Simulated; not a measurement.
# Optical response of TlCl, part 2 of 2

Wanted: where TlCl starts to absorb, how strongly, and its refractive index. The cell comes from an older database entry, whose edges can differ from later determinations, mostly by under a per cent.

DFT, LDA, plane-wave PAW, default files, scalar-relativistic, independent-particle optical response without local fields.

So far. Step 2 (Ground state and bands): There is a gap, 1.86 eV on the path, so no carriers' term is needed. The cell is left with a pressure of -3.2 GPa, as it stands unrelaxed at this level.

The database entry behind the starting cell differs from later determinations by our own check (0.1 to 0.3 % short, probably kX units), so it need not match the best structure at ambient conditions.

### Step 3. Spectrum (continued)

Table of Re ε, any direction by photon energy:

photon energy (eV), Re ε, any direction and a bar from the least value:
```
      0.0        6.3 ###################
      0.5        6.3 ###################
      1.0        6.5 ####################
      1.5        6.9 #####################
      2.0        7.8 #######################
      2.5        8.0 ########################
      3.0        9.1 ##########################
      3.5        9.1 ##########################
      4.0        9.7 ############################
      4.5       10.6 ##############################
      5.0        3.3 ############
      5.5       -1.5 
      6.0       -0.6 ###
      6.5       -1.4 #
      7.0        0.4 #####
      7.5       -0.2 ###
      8.0       -0.4 ###
      8.5       -1.6 
      9.0        0.3 #####
      9.5        1.2 #######
     10.0        0.7 ######
     10.5       -0.7 ##
     11.0       -0.3 ###
     11.5        0.2 ####
     12.0        0.6 ######
     12.5        1.1 #######
     13.0        0.5 #####
     13.5        0.3 #####
     14.0        0.4 #####
```

The loss function −Im 1/ε at q → 0, any direction has structure finer than the step of the table below, so its rows give means over 0.5 eV, whole bins alone (the curve runs from 0 to 14 eV). Peaks (eV: height): 8.90: 0.973, 11.40: 0.823.

Table of loss function −Im 1/ε at q → 0, any direction by energy loss; means over each step:

energy loss (eV), loss function −Im 1/ε at q → 0, any direction and a bar:
```
      1.5      0.000 
      2.0      0.009 
      2.5      0.017 #
      3.0      0.023 #
      3.5      0.036 #
      4.0      0.039 #
      4.5      0.046 ##
      5.0      0.065 ##
      5.5      0.116 ####
      6.0      0.149 #####
      6.5      0.222 ########
      7.0      0.262 ##########
      7.5      0.252 #########
      8.0      0.280 ##########
      8.5      0.323 ############
      9.0      0.729 ###########################
      9.5      0.369 ##############
     10.0      0.325 ############
     10.5      0.410 ###############
     11.0      0.656 ########################
     11.5      0.812 ##############################
     12.0      0.686 #########################
     12.5      0.429 ################
     13.0      0.499 ##################
     13.5      0.540 ####################
```

The reflectivity at normal incidence, any direction has structure finer than the step of the table below, so its rows give means over 0.5 eV, whole bins alone (the curve runs from 0 to 14 eV). Peaks (eV: height): 5.25: 48.0, 6.30: 42.7, 8.60: 45.4, 10.45: 29.3, 13.50: 15.7.

Reflectivity at normal incidence, any direction against photon energy; means over each step:

photon energy (eV), reflectivity at normal incidence, any direction (%) and a bar from the least value:
```
      0.5       18.6 #########
      1.0       19.1 #########
      1.5       20.3 ##########
      2.0       22.3 ############
      2.5       23.1 #############
      3.0       25.6 ###############
      3.5       27.2 ################
      4.0       29.8 ##################
      4.5       36.2 #######################
      5.0       44.5 ##############################
      5.5       43.4 #############################
      6.0       38.6 #########################
      6.5       36.9 ########################
      7.0       26.5 ###############
      7.5       29.2 ##################
      8.0       29.6 ##################
      8.5       39.7 ##########################
      9.0       15.6 ######
      9.5       12.9 ####
     10.0       20.0 ##########
     10.5       28.1 #################
     11.0       22.7 ############
     11.5       14.0 #####
     12.0        7.7 
     12.5        9.8 ##
     13.0       13.0 ####
     13.5       14.7 ######
```

Refractive index n and extinction k against photon energy:

| photon energy (eV) | n | k |
| --- | --- | --- |
| 0.0 | 2.50 | 0 |
| 0.5 | 2.52 | 0 |
| 1.0 | 2.55 | 0 |
| 1.5 | 2.63 | 0 |
| 2.0 | 2.80 | 0.109 |
| 2.5 | 2.83 | 0.193 |
| 3.0 | 3.03 | 0.329 |
| 3.5 | 3.06 | 0.550 |
| 4.0 | 3.20 | 0.720 |
| 4.5 | 3.50 | 1.28 |
| 5.0 | 3.03 | 2.41 |
| 5.5 | 1.84 | 2.21 |
| 6.0 | 1.73 | 1.90 |
| 6.5 | 1.18 | 1.68 |
| 7.0 | 1.46 | 1.32 |
| 7.5 | 1.39 | 1.47 |
| 8.0 | 1.26 | 1.39 |
| 8.5 | 0.849 | 1.53 |
| 9.0 | 0.855 | 0.636 |
| 9.5 | 1.34 | 0.809 |
| 10.0 | 1.37 | 1.07 |
| 10.5 | 0.926 | 1.23 |
| 11.0 | 0.783 | 0.941 |
| 11.5 | 0.839 | 0.709 |
| 12.0 | 0.978 | 0.577 |
| 12.5 | 1.27 | 0.729 |
| 13.0 | 1.09 | 0.817 |
| 13.5 | 1.04 | 0.879 |
| 14.0 | 1.03 | 0.820 |

From ε follow the optical constants at some laser and lamp lines:

| wavelength (nm) | n | k | R (%) | 1/α |
| --- | --- | --- | --- | --- |
| 1064 | 2.57 | 0.000 | 19.4 | over 1 mm |
| 800 | 2.64 | 0.000 | 20.4 | over 1 mm |
| 532 | 2.81 | 0.175 | 22.7 | 242 nm |
| 450 | 2.90 | 0.217 | 24.0 | 165 nm |
| 308 | 3.22 | 0.730 | 29.8 | 34 nm |
| 248 | 3.03 | 2.412 | 45.1 | 8.2 nm |
| 193 | 1.22 | 1.799 | 40.3 | 8.5 nm |

A film 1 µm thick would pass 3 % of daylight and look red, dark in transmission (x = 0.603, y = 0.370). A larger true gap would move the edge to shorter wavelengths and change the colour.

The f-sum over the summed bands holds 14.1 of the cell's 20 electrons outside the frozen cores, 2 of which lie in bands more than 12 eV below the Fermi level, whose transitions come at higher energies. Up to 14 eV the strength has a mean oscillator energy of 6.2 eV, well above the main peak, so higher transitions carry much of it.

### Step 4. Results

```yaml
gap_on_the_path: 1.86 eV
least_direct_gap_on_the_path: 1.86 eV
electronic_dielectric_constant_eps_infinity_mean_over_x_y_and_z_by_symmetry_where_fewer_were_run_independent_particles: 6.27
absorption_onset_first_axis_alpha_over_1e4_cm_minus1_or_the_direct_gap_if_that_lies_higher: 1.89 eV
main_peak_of_im_epsilon_first_axis: 4.94 eV
photocurrent_from_vertical_transitions_in_a_film_500_nm_thick_on_a_perfect_mirror_two_passes_am1p5g_no_front_reflection_all_carriers_collected: 16.7 mA/cm²
```

At this level (LDA, independent particles) TlCl has ε∞ = 6.27 and n = 2.54 at 1550 nm; absorption sets in near 1.9 eV, and Im ε peaks at 4.9 eV. The gap on the path is direct, 1.86 eV. The absorption coefficient passes 10⁴ cm⁻¹ at 1.89 eV, inside the visible range. Distinct maxima of Im ε, read by a parabola through the highest points, lie at 4.94 eV (15), 7.13 eV (4.2) and 10.15 eV (3.2). The f-sum over the summed bands holds 14.1 of the cell's 20 electrons outside the frozen cores, 2 of which lie in bands more than 12 eV below the Fermi level, whose transitions come at higher energies. Up to 14 eV the strength has a mean oscillator energy of 6.2 eV, well above the main peak, so higher transitions carry much of it. A film 1 µm thick would pass 3 % of daylight and look red, dark in transmission (x = 0.603, y = 0.370). A larger true gap would move the edge to shorter wavelengths and change the colour. Excitons and phonon-assisted transitions are missing, and so are local fields; LDA gaps are as a rule too small, which pulls the onset down and ε∞ up, while the missing spin-orbit coupling works the other way with such heavy atoms. In the base run ε includes the program's bounded estimate of what the bands above those summed add. Spin-orbit coupling is left out although heavy atoms are present.

What the underlying runs cost (LDA, TlCl, 2 atoms, k-mesh 6×6×6, cutoff 420 eV), all on 4 threads of Intel Xeon at 2.50GHz (Skylake/Cascade Lake), shared host:

| run | dense mesh | wall time |
| --- | --- | --- |
| SCF and bands | – | 2.6 s |
| SCF and optical response | 6×6×6 | 7.7 s |

[Logs are printed without paths, hosts, clocks, repeated set-up lines and the standing remarks that a program may print on its own settings, such as how far it seeks lower states.]

[Hosts, paths, dates, database ids (printed as entryN), source tags and the programs' standing remarks are cut or masked in the printed files.]
